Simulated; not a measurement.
# Mn3AgN: which magnetic order is lowest

A self-consistent run ends on one state, which hangs on the start. Several orders of Mn3AgN are therefore started and their energies compared.

Method: PBEsol; plane-wave spin-polarised DFT, collinear, default PAW files, self-consistent single point.

In doubt: warnings of the run leave room for a lower electronic state, so energies may not be the lowest and differences between runs may mislead.

## (1) Set-up

Symmetry: Pm-3m, No. 221, cubic system. The conventional cell has a = 4.020 Å, b = 4.020 Å, c = 4.020 Å, α = 90.00°, β = 90.00°, γ = 90.00°. Nearest to Mn lie 2 N at 2.01 Å. Nearest to Ag lie 12 Mn at 2.84 Å. Nearest to N lie 6 Mn at 2.01 Å. Farther neighbours and most contacts between anions are not listed.

## (2) Run 1 (ferro +++)

A self-consistent run from these starting moments shows which magnetic state they lead to.

All moments start parallel, the simplest order.

input.yaml reads:

```yaml
crystal:
  lattice:
    - [4.0195, 0.0, 0.0]
    - [0.0, 4.0195, 0.0]
    - [0.0, 0.0, 4.0195]
  atoms:
    - { symbol: Mn, position: [0.0, 0.5, 0.5], spin: 3.5 }
    - { symbol: Mn, position: [0.5, 0.0, 0.5], spin: 3.5 }
    - { symbol: Mn, position: [0.5, 0.5, 0.0], spin: 3.5 }
    - { symbol: Ag, position: [0.0, 0.0, 0.0] }
    - { symbol: "N", position: [0.5, 0.5, 0.5] }
magnetization:
  spin_polarized: true
kpoints:
  mp_grid: { grid: [10, 10, 10] }
hamiltonian:
  xc: pbesol
scf:
  occupations: { method: fermi_dirac, width: 0.15 }
checkpoint:
  write: ground.run
  compress: false
  write_wavefunctions: false
  write_every: 100000
```

Run with:

```console
$ dft run input.yaml --threads 4 --pin off --max-ram 8192MiB --backend cpu --events-out ev --progress --plain --runs-dir out
```

Numbers of over 12 decimals in the logs are rounded to 6 here.

The program printed:

```text
band count auto-derived: 49 (N_el = 69.0; filled up to band 35; 48 by the electrons, moments and atoms)
Engine: dft, aarch64-unknown-linux-gnu
Pseudopotentials: kind: paw
Pseudopotential: Mn, paw, valence charge 15, recommended cutoff 420 eV (normal), Mn.paw
Pseudopotential: Ag, paw, valence charge 19, recommended cutoff 420 eV (normal), Ag.paw
Pseudopotential: N, paw, valence charge 5, recommended cutoff 420 eV (normal), N.paw
Functional definition: PBEsol
  exchange = pbesol_x
  correlation = pbesol_c
Crystal: 5 atoms, lattice volume = 64.941 Å³
Basis set: ecut = 420 eV, 1309 PW (Γ)
Bands: 49, of which v1, the nominal top of the filled ones, is band 35 counted from 1 (34 counted from 0)
Symmetry: 48 space group operations
Space group: Pm-3m (ITA 221), of the structure as read, at distance tolerance 4.0e-5 Å
Magnetic group: BNS 221.92 (UNI 1594), of the structure as read, at distance tolerance 4.0e-5 Å
k-points: 56 of 1000
Non-local potential: Mn, projectors of the file, l = 0: 3, l = 1: 2, l = 2: 3, l = 3: 1
Non-local potential: Ag, projectors of the file, l = 0: 3, l = 1: 2, l = 2: 2, l = 3: 1
Non-local potential: N, projectors of the file, l = 0: 2, l = 1: 2, l = 2: 1
PAW form: soft (Blöchl's): semilocal exchange-correlation on the pseudo side does not see the compensation charge
PAW frozen core: Mn, regenerated for the run's functional, and the local potential with it (the file was generated under x = pbe(κ = 0.804, μ = 0.219515), c = pbe(β = 0.066725))
PAW frozen core: Ag, regenerated for the run's functional, and the local potential with it (the file was generated under x = pbe(κ = 0.804, μ = 0.219515), c = pbe(β = 0.066725))
PAW frozen core: N, regenerated for the run's functional, and the local potential with it (the file was generated under x = pbe(κ = 0.804, μ = 0.219515), c = pbe(β = 0.066725))
PAW one-centre angular grid: Mn, 590 points (default); XC on 64 Gauss nodes
PAW one-centre angular grid: Ag, 590 points (default); XC on 64 Gauss nodes
PAW one-centre angular grid: N, 110 points (default); XC on 64 Gauss nodes
Initial density: superposition of atomic densities (chi_scale 0.1, normalization cell, long waves kept (reshape's long-wave potential 0.02 eV rms))
Starting moments: Σ|m| = 10.5 μB on 3 of 5 sites
Initial wavefunctions: pseudopotential atomic-orbital guess
Functional: x = pbesol(κ = 0.804, μ = 0.123457), c = pbesol(β = 0.046)
iter 1 solved again at ethr=2.95e-3 eV; its pass at ethr=3.10e-3 eV (dr2=2.03e0 eV) is discarded
SCF iter   1: F=—  HF=-19505.720342 eV  |F-HF|=—  |Δ(HF+E_count)|=         —  Δρ=3.54e-2 (↑3.54e-2 ↓3.41e-2)  dr2=2.04e0  dr2_m=2.47e-1  M=9.796 μB ∫|m|=10.186 μB  β_m=0.30  ethr=2.95e-3  ⟨swp⟩=1.4  Hψ=23545  notcnv=0
Mixer restart at iter 1: flushing history
preconditioner: auto → Kerker (q_TF=auto, 2.756 Å⁻¹)  [metal: Δε(μ)=0.029 eV  Ē_g=8.795 eV  σ=0.150 eV  W_gap=0.05  n_scr=26 (ndim 8)  ℏωp=28.0 eV  f_vac=0.000  D(μ)=3.26/eV (n_scr^D=26)]
spin=Collinear: Kerker preconditioning applied to the charge; magnetization (m = ρ↑ − ρ↓) channel mixes plain (no charge-response kernel on spin).
SCF iter   2: F=—  HF=-19506.117467 eV  |F-HF|=—  |Δ(HF+E_count)|=   3.97e-1  Δρ=2.57e-2 (↑2.57e-2 ↓2.00e-2)  dr2=7.33e-1  dr2_m=1.31e-1  M=9.813 μB ∫|m|=10.262 μB  β_m=0.52  ethr=2.95e-3  ⟨swp⟩=2.0  Hψ=6778  notcnv=0
SCF iter   3: F=—  HF=-19507.141210 eV  |F-HF|=—  |Δ(HF+E_count)|=    1.02e0  Δρ=7.20e-3 (↑7.20e-3 ↓7.02e-3)  dr2=1.21e-1  dr2_m=8.05e-3  M=9.734 μB ∫|m|=10.271 μB  β_m=0.64  ethr=1.06e-3  ⟨swp⟩=2.4  Hψ=9897  notcnv=0  defer=211
SCF iter   4: F=—  HF=-19507.276828 eV  |F-HF|=—  |Δ(HF+E_count)|=         —  Δρ=3.78e-3 (↑2.63e-3 ↓3.78e-3)  dr2=2.96e-2  dr2_m=2.01e-3  M=9.669 μB ∫|m|=10.238 μB  β_m=0.64  ethr=1.75e-4  ⟨swp⟩=2.0  Hψ=8517  notcnv=0  defer=213
Mixer restart at iter 4: flushing history
SCF iter   5: F=—  HF=-19507.272068 eV  |F-HF|=—  |Δ(HF+E_count)|=   4.76e-3  Δρ=2.56e-3 (↑2.56e-3 ↓2.07e-3)  dr2=6.84e-3  dr2_m=1.86e-3  M=9.635 μB ∫|m|=10.207 μB  β_m=0.80  ethr=4.29e-5  ⟨swp⟩=1.2  Hψ=6278  notcnv=0  defer=212
SCF iter   6: F=—  HF=-19507.270472 eV  |F-HF|=—  |Δ(HF+E_count)|=   1.60e-3  Δρ=1.34e-3 (↑1.34e-3 ↓4.08e-4)  dr2=1.05e-3  dr2_m=3.84e-4  M=9.638 μB ∫|m|=10.215 μB  β_m=0.71  ethr=9.91e-6  ⟨swp⟩=2.3  Hψ=9473  notcnv=0  defer=210
SCF iter   7: F=—  HF=-19507.269854 eV  |F-HF|=—  |Δ(HF+E_count)|=   6.18e-4  Δρ=6.38e-4 (↑6.38e-4 ↓3.74e-4)  dr2=4.31e-4  dr2_m=1.78e-5  M=9.621 μB ∫|m|=10.198 μB  β_m=0.86  ethr=1.52e-6  ⟨swp⟩=2.0  Hψ=8714  notcnv=0  defer=214
SCF iter   8: F=—  HF=-19507.269902 eV  |F-HF|=—  |Δ(HF+E_count)|=   4.81e-5  Δρ=1.69e-4 (↑1.69e-4 ↓9.58e-5)  dr2=5.38e-5  dr2_m=3.82e-6  M=9.629 μB ∫|m|=10.207 μB  β_m=0.82  ethr=6.25e-7  ⟨swp⟩=2.7  Hψ=9399  notcnv=0  defer=214
SCF iter   9: F=—  HF=-19507.269898 eV  |F-HF|=—  |Δ(HF+E_count)|=   4.05e-6  Δρ=1.39e-4 (↑1.39e-4 ↓3.99e-5)  dr2=1.66e-5  dr2_m=2.22e-6  M=9.629 μB ∫|m|=10.207 μB  β_m=0.79  ethr=7.79e-8  ⟨swp⟩=2.1  Hψ=6007  notcnv=0  defer=214
SCF iter  10: F=—  HF=-19507.269894 eV  |F-HF|=—  |Δ(HF+E_count)|=   4.40e-6  Δρ=1.21e-5 (↑1.21e-5 ↓9.13e-6)  dr2=1.82e-7  dr2_m=1.11e-8  M=9.627 μB ∫|m|=10.206 μB  β_m=0.89  ethr=2.41e-8  ⟨swp⟩=2.4  Hψ=7612  notcnv=0  defer=214
SCF iter  11: F=—  HF=-19507.269894 eV  |F-HF|=—  |Δ(HF+E_count)|=   7.36e-8  Δρ=2.44e-6 (↑2.29e-6 ↓2.44e-6)  dr2=8.21e-9  dr2_m=9.99e-11  M=9.627 μB ∫|m|=10.206 μB  β_m=0.95  ethr=2.64e-10  ⟨swp⟩=2.0  Hψ=6900  notcnv=0  defer=214
SCF iter  12: F=-19507.269894 eV  HF=-19507.269894 eV  |F-HF|=6.15e-10  |Δ(HF+E_count)|=   4.08e-9  Δρ=7.50e-7 (↑6.30e-7 ↓7.50e-7)  dr2=9.65e-10  dr2_m=9.53e-11  M=9.627 μB ∫|m|=10.206 μB  ethr=1.19e-11  ⟨swp⟩=1.4  Hψ=13725  notcnv=0
SCF 1 converged in 12 iterations: F = -19507.269894 eV  dr2 = 9.65e-10
  greatest PAW one-centre occupation: 1.002 electrons in one spin orbital (limit 2), on the Mn atom at site 2 (counted from 0), in its partial waves of l = 1
WARN: an SCF from ferrimagnetic starting moments (3.50, 3.50, -3.50, 0.00, 0.00 Bohr magnetons, atom by atom) was not made, by what the run has read of turns of its moments that order reads lower: the deck asks for what bars it, or types moments that do (magnetization.spin_polarized, in the input reference, names some of the keys), or the run goes by scf.lower_state_search: light, the default, which as a rule tries one only behind a close that has lost an order of both signs, or on which an open d or half-filled 4f shell of a PAW file has lost a moment that was set nearer to Hund's than to what is left; [rest of the remark cut]
SCF converged after 12 iterations
Magnetization: 9.6272 μB (39.3136 up, 29.6864 down)
Absolute magnetization: 10.2061 μB (∫|ρ↑−ρ↓|, with the PAW one-centre terms)
Spin contamination: 0.1960 ħ² per cell (⟨S²⟩ above its minimum at these occupations)
Per-site moments (μB) at R_I (Å): [(2.824636, 0.829022), (2.824636, 0.829022), (2.824636, 0.829022), (0.060414, 1.172414), (-0.085940, 0.829022)]
Free energy (F): -19507.269894 eV
Harris-Foulkes:  -19507.269894 eV  (|F-HF|=6.15e-10)
Internal energy: -19507.014484 eV  (E = F + TS)
E sigma→0 (E₀):  -19507.142189 eV
Entropy (-TS):   -0.255409 eV (-51.082 meV/atom)
Fermi energy:    15.601244 eV
--- Per-component energies (eV) ---
  E_band       = -925.430373
  E_kinetic    = 1563.456460
  E_local      = -8018.780590  (includes V_loc(G=0)·N_el)
  E_nonlocal   = 867.391742
  E_hartree    = 3367.238397
  E_xc         = -578.584986
  E_vxc        = -741.415320  (∫ρ·V_xc dr)
  E_paw        = -7773.210142  (= ΣΔE_a)
  E_vpaw       = -1330.560513  (= ΣTr[D̂ρ^β])
  E_aug_tail   = 0.000369  (compensation charges beyond the density's cutoff)
  E_ewald      = -8935.385523
  E_core_change = 0.859789  (= ΣΔE_core)
  E_smearing   = -0.255409  (= −TS)
  E_closure    = -0.000000  (closes the sum)
  Σ components = -19507.269894   (vs F -19507.269894, Δ=0.00e0)
```

Elapsed: 6.8 s, on 4 threads of Arm Neoverse V2, shared host; peak memory 0.59 GiB.

The column dr2 measures how far the density is from self-consistency, as an energy; F and HF (Harris–Foulkes) agree once it is small.

Site moment by atom:

```csv
atom,site moment (μB)
Mn1,2.82
Mn2,2.82
Mn3,2.82
Ag4,0.06
N5,-0.09
```

The run ends ferromagnetic, with moments up to 2.82 μB.

## (3) Order 2, typed as ferri ++−

Opposed moments come next; the k mesh has the same density, so that energies compare.

input.yaml, the sections that differ from step 2:

```yaml
crystal:
  lattice:
    - [4.0195, 0.0, 0.0]
    - [0.0, 4.0195, 0.0]
    - [0.0, 0.0, 4.0195]
  atoms:
    - { symbol: Mn, position: [0.0, 0.5, 0.5], spin: 3.5 }
    - { symbol: Mn, position: [0.5, 0.0, 0.5], spin: 3.5 }
    - { symbol: Mn, position: [0.5, 0.5, 0.0], spin: -3.5 }
    - { symbol: Ag, position: [0.0, 0.0, 0.0] }
    - { symbol: "N", position: [0.5, 0.5, 0.5] }
output:
  write_density: true
  write_potential: true
  elf: true
  volumetric_format: npy
# magnetization, kpoints, hamiltonian, scf, checkpoint: as in step 2
```

The program printed:

```text
[...]
Crystal: 5 atoms, lattice volume = 64.941 Å³
Basis set: ecut = 420 eV, 1309 PW (Γ)
Bands: 49, of which v1, the nominal top of the filled ones, is band 35 counted from 1 (34 counted from 0)
Symmetry: 16 space group operations
[...]
k-points: 126 of 1000
[...]
Starting moments: Σ|m| = 10.5 μB on 3 of 5 sites
[...]
SCF iter  13: F=-19507.381194 eV  HF=-19507.381194 eV  |F-HF|=2.11e-8  |Δ(HF+E_count)|=   6.15e-9  Δρ=2.74e-6 (↑2.74e-6 ↓2.67e-6)  dr2=2.28e-8  dr2_m=7.42e-10  M=3.117 μB ∫|m|=10.093 μB  ethr=1.14e-10  ⟨swp⟩=6.5  Hψ=39222  notcnv=0
SCF 1 converged in 13 iterations: F = -19507.381194 eV  dr2 = 2.28e-8
[...]
WARN: an SCF from ferromagnetic starting moments (3.50, 3.50, 3.50, 0.00, 0.00 Bohr magnetons, atom by atom) was not made, by what the run has read of turns of its moments that order reads lower: the deck asks for what bars it, or types moments that do (magnetization.spin_polarized, in the input reference, names some of the keys), or the run goes by scf.lower_state_search: light, the default, which as a rule tries one only behind a close that has lost an order of both signs, or on which an open d or half-filled 4f shell of a PAW file has lost a moment that was set nearer to Hund's than to what is left; [rest of the remark cut]
SCF converged after 13 iterations
Magnetization: 3.1172 μB (36.0586 up, 32.9414 down)
Absolute magnetization: 10.0987 μB (∫|ρ↑−ρ↓|, with the PAW one-centre terms)
[...]
Per-site moments (μB) at R_I (Å): [(2.777428, 0.829022), (2.777428, 0.829022), (-2.831016, 0.829022), (0.014052, 1.172414), (-0.016625, 0.829022)]
Free energy (F): -19507.381194 eV
[...]
Internal energy: -19507.041999 eV  (E = F + TS)
E sigma→0 (E₀):  -19507.211596 eV
Entropy (-TS):   -0.339195 eV (-67.839 meV/atom)
Fermi energy:    15.769956 eV
[...]
--- Band table (eV; the first three rows and the last of 252) ---
  k-point 0 ↑: bands = [... 31 lower, 14.3552, 14.4644, 14.4644, 14.9697, 15.5319, 16.5564, 17.0384, 17.0445, ... 10 higher]
  k-point 1 ↑: bands = [... 31 lower, 14.3460, 14.3912, 14.3912, 14.9698, 15.4444, 16.5238, 17.0327, 17.0897, ... 10 higher]
  k-point 2 ↑: bands = [... 31 lower, 14.2232, 14.2232, 14.3255, 14.9701, 15.0980, 16.4333, 17.0179, 17.2118, ... 10 higher]
  k-point 125 ↓: bands = [... 31 lower, 14.9179, 15.1605, 15.2974, 16.2607, 16.2607, 17.3715, 17.4375, 17.4721, ... 10 higher]
```

It took 17 s on 4 threads; peak memory 0.85 GiB; 67 s of CPU time.

Site moment by atom:

```csv
atom,site moment (μB)
Mn1,2.78
Mn2,2.78
Mn3,-2.83
Ag4,0.01
N5,-0.02
```

The run ends ferrimagnetic, with moments up to 2.83 μB, 22.3 meV an atom below the first run in free energy.

Spin density in the ac plane at fractional y = 0.500, with atoms of Mn and N within 0.2 Å of it.

Ten even steps from '0' (-5.5 e/Å³) to '9' (5.4 e/Å³), each cell a mean:
```
55544421344455
55554444444555
55554444445555
55555555555555
55555555555555
76555555555556
97555445445568
87555555555557
65555555555555
55555555555555
55555444445555
55554444444555
55544422344455
55544310244455
```
Columns run along a (4.0 Å), rows up along c (4.0 Å). Atoms in or near the plane, at fractional coordinates: Mn at (0.00, 0.50), Mn at (0.50, 0.00), N at (0.50, 0.50).

Valence density in the ac plane at fractional y = 0.500, with atoms of Mn and N within 0.2 Å of it. It is the smooth field of the valence electrons, not physical close to the nuclei.

Ten steps, logarithmic in the rise over the least value, from '_' (0 e/Å³) to '@' (24 e/Å³), each cell a mean:
```
________--**%%@@%%++..______
________::==**##++--..______
________....----::..________
::....__....::::::..____....
**++::....::--==--::....--++
%%##==::::--++++==--::::++%%
@@%%++::--==++++++==::--##@@
@@%%++::::==++++++--::--**%%
**++--..::--====--::....==**
--::......::::--::......::--
________....::--::..________
________..--++++==::..______
________::++%%%%##++..______
________--**@@@@%%**::______
```
Columns run along a (4.0 Å), rows up along c (4.0 Å). Atoms in or near the plane, at fractional coordinates: Mn at (0.00, 0.50), Mn at (0.50, 0.00), N at (0.50, 0.50).

ELF in the ac plane at fractional y = 0.500, with atoms of Mn and N within 0.2 Å of it. It is the smooth field of the valence electrons, not physical close to the nuclei.

Ten even steps from '0' (0.13) to '9' (0.88), each cell a mean:
```
22101589740012
11100256410121
00110011000110
00001233321000
43004788862014
86205865783047
98306820583159
98306852683058
54104788872025
21002466541001
00110001000100
11110133200111
12101488630012
22102699840012
```
Columns run along a (4.0 Å), rows up along c (4.0 Å). Atoms in or near the plane, at fractional coordinates: Mn at (0.00, 0.50), Mn at (0.50, 0.00), N at (0.50, 0.50).

(Continued in part 2 of 2.)

[Logs and program files are shortened in this print: banners, set-up blocks, solver, clock and traceback lines can be left out without a mark of their own.]

[Logs are printed without paths, hosts, clocks, repeated set-up lines and the standing remarks that a program may print on its own settings, such as how far it seeks lower states.]

[Hosts, paths, dates, database ids (printed as entryN), source tags and the programs' standing remarks are cut or masked in the printed files.]

[Where a cell is said to come from a database of computed structures, the database is the Materials Project.]
